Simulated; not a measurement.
# ZnS (F-43m): Sc_Zn, q = 0, part 2 of 2

Wanted: the geometry of Sc_Zn at charge 0 in ZnS (F-43m), and the states that it brings. We take a cell of 54 host atoms with 1 Zn taken out and 1 Sc put in.

Plane-wave PAW DFT, r2SCAN; relaxation and single points of a defect supercell.

So far: Set-up; Relaxing the atoms, r2SCAN.

## (2) Relaxing the atoms, r2SCAN (continued)

Level of this step: plane-wave PAW DFT, r2SCAN; relaxation of all atoms of a defect supercell; PAW set soft_1.

The steps of the relaxation:

```
step  energy less that of the first step (eV)  largest force component (eV/Å)
   1                                   0.0000                          1.6974
   2                                  -0.7948                          0.4873
   3                                  -0.9888                          0.0489
   4                                  -0.9864                          0.1923
   5                                  -0.9915                          0.0101
```

Relaxation step 4 was tried and not accepted.

The atoms that moved most (Å, from the sites as typed, ahead of the random displacement, the mean shift of all atoms taken out):

```
atom      dx      dy      dz  length
 S40  -0.075   0.099   0.097   0.158
 S24   0.089   0.098  -0.084   0.157
 S22  -0.073  -0.093  -0.082   0.144
 S28   0.058  -0.090   0.062   0.124
Zn11   0.003   0.035   0.037   0.051
Zn29   0.012  -0.034  -0.027   0.045
Zn43   0.031   0.030   0.000   0.043
Zn37  -0.001   0.027  -0.032   0.042
```

The largest force component ends at 0.0101 eV/Å, within the tolerance of 0.02 eV/Å. The energy fell by 0.99 eV, counted from the randomly displaced start.

Neighbours of Sc47 at the end:

```
atom  distance (Å)
 S24         2.475
 S40         2.476
 S28         2.477
 S22         2.486
 Zn5         3.825
Zn53         3.826
Zn37         3.830
Zn41         3.839
Zn43         3.839
Zn25         3.840
 Zn9         3.844
Zn11         3.848
Zn45         3.863
Zn35         3.866
Zn51         3.869
Zn29         3.869
```

## (3) Levels and charges at this geometry

The relaxed structure is kept and the sampling changed to a 2×2×2 shifted mesh. This run also reports how far each state near the gap is spread, and the spin density at the nuclei.

The sampling is now a 2×2×2 shifted mesh.

The input, q0_M1.point/input.yaml:

```yaml
crystal:
  checkpoint: "../q0_M1.relax.run"
  host: checkpoint
basis:
  ecutwfc: 500
  xc_grid: 2
hamiltonian:
  xc: r2scan
  pseudopotentials: { kind: paw, paw: { folder: soft_1 } }
kpoints:
  mp_grid: { grid: [2, 2, 2], shift: [0.5, 0.5, 0.5] }
magnetization:
  spin_polarized: true
  initial_magnetization: 1
  spin_locking: { lock_magnetization: hard }
scf:
  occupations: { method: fermi_dirac, width: 0.01 }
  max_iter: 80
output:
  forces: true
  eigenvalues: true
  charged_corrections:
    epsilon: 6.09
    static_epsilon: 9.21
    defect_position: [0.666667, 0.333333, 0.666667]
  eigenstates: { localisation: true }
  populations: true
  efg: {}
checkpoint:
  read: "../q0_M1.relax.run"
  write: "../q0_M1.point.run"
  compress: false
  write_wavefunctions: false
  write_every: 100000
```

The run is started by

```console
$ dft run input.yaml --threads 4 --pin off --max-ram 15073MiB --backend cpu --events-out ev --progress --plain --runs-dir out
```

Numbers of over 12 decimals in the logs are rounded to 6 here.

The log of the run:

```text
[...]
crystal.checkpoint: the structure is that of <dir>, a `relax` run, at its step 5: its result, under r2scan at a charge of 0 e; 54 atoms read, 1 with a starting moment; crystal.structure_sha256 for this input is
[...]
Crystal: 54 atoms, lattice volume = 1057.178 Å³
Basis set: ecut = 500 eV, 26813 PW (Γ), exchange–correlation on 180×180×180 points (8 copies of the dense FFT grid, shifted against one another)
Bands: 297, of which v1, the nominal top of the filled ones, is band 243 counted from 1 (242 counted from 0)
Symmetry: 1 space group operations
[...]
k-points: 4 of 8 (time reversal used)
[...]
Stability of the state it starts from, as read at its close in the collinear treatment: not read, because the mixer in use, unlike msr1, does not test its closes by its own steps (another_mixer); its run was given moments
Starting moments: Σ|m| = 1 μB on 1 of 54 sites; this step starts from the density that it was given
[...]
SCF iter  17: F=-113118.486325 eV  HF=-113118.486325 eV  |F-HF|=2.97e-9  |Δ(HF+E_count)|=   1.42e-8  Δρ=6.31e-7 (↑6.31e-7 ↓4.25e-7)  dr2=7.68e-9  dr2_τ=6.67e-11  dr2_m=4.19e-10  M=1.000 μB ∫|m|=1.097 μB  ethr=4.95e-12  ⟨swp⟩=3.6  Hψ=6381  notcnv=0
SCF 1 converged in 17 iterations: F = -113118.486325 eV  dr2 = 7.68e-9
[...]
this state was not tested for a lower state beside it, because the mixer in use, unlike msr1, does not test its closes by its own steps (another_mixer; see scf.mixing.algorithm and scf.lower_state_search)
SCF converged after 17 iterations
Magnetization: 1.0000 μB (243.0000 up, 242.0000 down)
Absolute magnetization: 1.0973 μB (∫|ρ↑−ρ↓|, with the PAW one-centre terms)
[...]
Per-site moments (μB) at R_I (Å): [(0.000834741, 0.960068), (0.00058298, 0.955160), (0.000849924, 0.959795), [... 51 left out ...]
Free energy (F): -113118.486325 eV
[...]
Internal energy: -113118.482938 eV  (E = F + TS)
E sigma→0 (E₀):  -113118.484632 eV
Entropy (-TS):   -0.003387 eV (-0.063 meV/atom)
Fermi energy:    8.826930 (↑ 8.829075, ↓ 7.212010) eV
[...]
--- Forces (eV/Å), atoms counted from 1 ---
  atom   1  Zn     0.02970745     0.02931791     0.03606122
  atom   2  S     -0.02178358     0.01371900    -0.01714771
  [... 6 atoms left out ...]
  atom   9  Zn     0.00454292    -0.00842019     0.03221442
  [... 12 atoms left out ...]
  atom  22  S      0.02720169     0.04002027     0.04402034
  [... 1 atom left out ...]
  atom  24  S     -0.02175811     0.01656968     0.00007197
  atom  25  Zn     0.03985569    -0.00451096    -0.00704136
  [... 2 atoms left out ...]
  atom  28  S      0.03715368     0.02876747     0.02657774
  [... 6 atoms left out ...]
  atom  35  Zn     0.04284421    -0.00951102    -0.03983517
  [... 4 atoms left out ...]
  atom  40  S     -0.02249183     0.00261880    -0.04556960
  atom  41  Zn     0.02114117     0.04480308     0.02441074
  [... 5 atoms left out ...]
  atom  47  Sc    -0.07305934    -0.07697468    -0.05975640
  [... 5 atoms left out ...]
  atom  53  Zn     0.04362931     0.05800792     0.03957466
  [... 1 atom left out ...]
  max |Σ_I F_I| component: 1.12e-3 eV/Å
--- PAW observables at the nuclei: V_zz in 10²¹ V/m², potentials from the cell's mean, atoms counted from 1 ---
  [... 16 lines on atoms farther from the defect left out ...]
  atom   9  Zn V_zz =    +0.770780   η = 0.9820   by run symmetry: allowed
            electrostatic potential = -3942.426439 V   contact ρ = 169878.520141 e/Å³   contact ρ_s (e/Å³): all electrons +0.108262, valence +0.109281
  [... 24 lines on atoms farther from the defect left out ...]
  atom  22  S  V_zz =    -6.218675   η = 0.0393   by run symmetry: allowed
[...]
atom  24  S  V_zz =    -6.421359   η = 0.0235   by run symmetry: allowed
[...]
atom  25  Zn V_zz =    +0.759465   η = 0.9052   by run symmetry: allowed
[...]
atom  28  S  V_zz =    -6.187452   η = 0.0583   by run symmetry: allowed
[...]
atom  35  Zn V_zz =    -0.697304   η = 0.4478   by run symmetry: allowed
[...]
atom  40  S  V_zz =    -6.394380   η = 0.0207   by run symmetry: allowed
[...]
atom  41  Zn V_zz =    -0.837063   η = 0.5344   by run symmetry: allowed
[...]
atom  47  Sc V_zz =    +3.829982   η = 0.1718   by run symmetry: allowed
[...]
atom  53  Zn V_zz =    -0.560548   η = 0.1154   by run symmetry: allowed
[...]
--- Band table (eV; the first three rows and the last of 8) ---
[...]
[... further k-points left out ...]
--- Löwdin populations: 54 sites ---
  site symbol       q [e]    m [muB]
     0     Zn     10.6780     0.0026
     1      S      7.1307     0.0005
  [... 6 atoms left out ...]
     8     Zn     10.6712     0.0019
  [... 12 atoms left out ...]
    21      S      6.9996    -0.0097
  [... 1 atom left out ...]
    23      S      6.9947    -0.0097
    24     Zn     10.6711     0.0019
  [... 2 atoms left out ...]
    27      S      6.9911    -0.0100
  [... 6 atoms left out ...]
    34     Zn     10.6776     0.0100
  [... 4 atoms left out ...]
    39      S      6.9954    -0.0096
    40     Zn     10.6723     0.0024
  [... 5 atoms left out ...]
    46     Sc     10.3127     0.7721
  [... 5 atoms left out ...]
    52     Zn     10.6728     0.0023
  [... 1 atom left out ...]
  spilling = 0.010427 (of n_electrons = 485.000000)
```

It took 8.6 min on 4 threads of Arm Neoverse V2, shared host; peak memory 8.2 GiB.

Under r2SCAN at a 2×2×2 shifted mesh the largest force component on this structure is 0.08 eV/Å.

From eigenstates.tsv, first k-point; energies on the run's zero. The participation number counts the atoms that a state is spread over, of 54; bands count from 0.

```
spin  band  energy (eV)  occupation  participation  largest share on  share
down   236        4.978        1.00           36.9               S10   0.04
down   237        5.099        1.00           44.4               S14   0.04
down   238        5.170        1.00           41.8               S34   0.04
down   239        5.174        1.00           41.1               S54   0.04
down   240        5.568        1.00           39.9               S50   0.04
down   241        5.569        1.00           40.0                S8   0.04
down   242        8.848        0.00           52.2               Zn3   0.02
down   243        9.430        0.00            3.7              Sc47   0.51
down   244        9.491        0.00           24.8              Sc47   0.15
down   245        9.673        0.00           11.5              Sc47   0.27
down   246        9.680        0.00           35.4              Sc47   0.10
  up   238        5.165        1.00           41.4                S4   0.04
  up   239        5.166        1.00           41.8               S34   0.04
  up   240        5.562        1.00           39.6               S50   0.04
  up   241        5.566        1.00           39.9                S8   0.04
  up   242        8.680        1.00            2.2              Sc47   0.66
  up   243        8.833        0.41           52.4               Zn3   0.02
  up   244        9.132        0.00            2.8              Sc47   0.59
  up   245        9.392        0.00           10.6              Sc47   0.28
  up   246        9.546        0.00            6.4              Sc47   0.38
  up   247        9.619        0.00           32.7              Sc47   0.12
  up   248        9.688        0.00           16.9              Sc47   0.21
```

Valence electrons by atom (Löwdin), nearest atoms first, with the excess over far atoms of the same element, which can also hold differences between inequivalent host sites (the log counts sites from 0):

```
atom  distance from the centre (Å)  electrons  excess
Sc47                          0.03     10.313       -
 S28                          2.46      6.991  -0.142
 S22                          2.48      7.000  -0.134
 S24                          2.49      6.995  -0.139
 S40                          2.49      6.995  -0.138
Zn53                          3.82     10.673  -0.004
Zn25                          3.84     10.671  -0.006
Zn35                          3.84     10.678   0.000
```

The largest moments in the atoms' spheres: Sc47 0.49, Zn51 0.01, Zn37 0.01, Zn35 0.01, Zn11 0.01, Zn5 0.01 μB.

Isotropic hyperfine couplings from the contact spin densities (Fermi contact term with core polarisation, no dipolar part), the largest:

```
atom  isotope  distance from the centre (Å)  contact spin density (e/Å³)  A (MHz)
Sc47     45Sc                          0.03                       -0.276    -44.4
Zn51     67Zn                          3.85                        0.839     34.8
Zn37     67Zn                          3.85                        0.789     32.8
Zn35     67Zn                          3.84                        0.789     32.7
Zn11     67Zn                          3.86                        0.772     32.1
 Zn5     67Zn                          3.85                        0.737     30.6
Zn43     67Zn                          3.85                        0.729     30.3
Zn29     67Zn                          3.85                        0.707     29.4
Zn45     67Zn                          3.85                        0.665     27.6
 S32      33S                          5.87                        0.211     10.7
```

From the caveats of place-levels on the r2SCAN run of this state at a 2×2×2 shifted mesh, each cut to its opening words:

- charge 0 (1 μB): flagged: stability check not made

## (4) Results

```
charge                                                                 : 0
total moment                                                           : 1.00 μB, locked in the input
energy gained in the first finished relaxation of this state as set up : 0.99 eV, from the randomly displaced start
largest displacement from the ideal sites                              : 0.16 Å
neighbours of Sc47                                                     : S 2.47, S 2.48, S 2.48, S 2.49, Zn 3.83, Zn 3.83, Zn 3.83, Zn 3.84, Zn 3.84, Zn 3.84, Zn 3.84, Zn 3.85, Zn 3.86, Zn 3.87 Å
move of Sc47 off its site                                              : 0.03 Å
states at the filling edge                                             : filled in part
```

At charge 0 the cell relaxes by 0.99 eV from its start (a figure that depends in part on that start) in its first finished relaxation; after the last one (r2SCAN) atoms stand up to 0.16 Å from the ideal sites. place-levels (r2SCAN) holds charge 0 at 1 μB, and puts (+1/0) at 2.69 eV and (0/−1) at 2.70 eV (with band filling) above the valence top, with a gap of 2.70 eV. The energy fell by 0.991 eV from the randomly displaced start; against the sites as typed, S40 ends farthest off, by 0.16 Å, once the mean shift is taken out. Under r2SCAN at a 2×2×2 shifted mesh, some levels at the filling edge are filled in part, under a smearing of 0.01 eV. What this leaves open: r2SCAN makes the gap too small and tends to spread out bound carriers.

[Logs are printed without paths, hosts, clocks, repeated set-up lines and the standing remarks that a program may print on its own settings, such as how far it seeks lower states.]

[Hosts, paths, dates, database ids (printed as entryN), source tags and the programs' standing remarks are cut or masked in the printed files.]

[A defect's name tells the site on which it was built; relaxed atoms can leave that site.]

[For some hosts the program warned that the k-mesh of the response run may be too coarse for force constants and the static dielectric constant; such warnings are not shown here.]
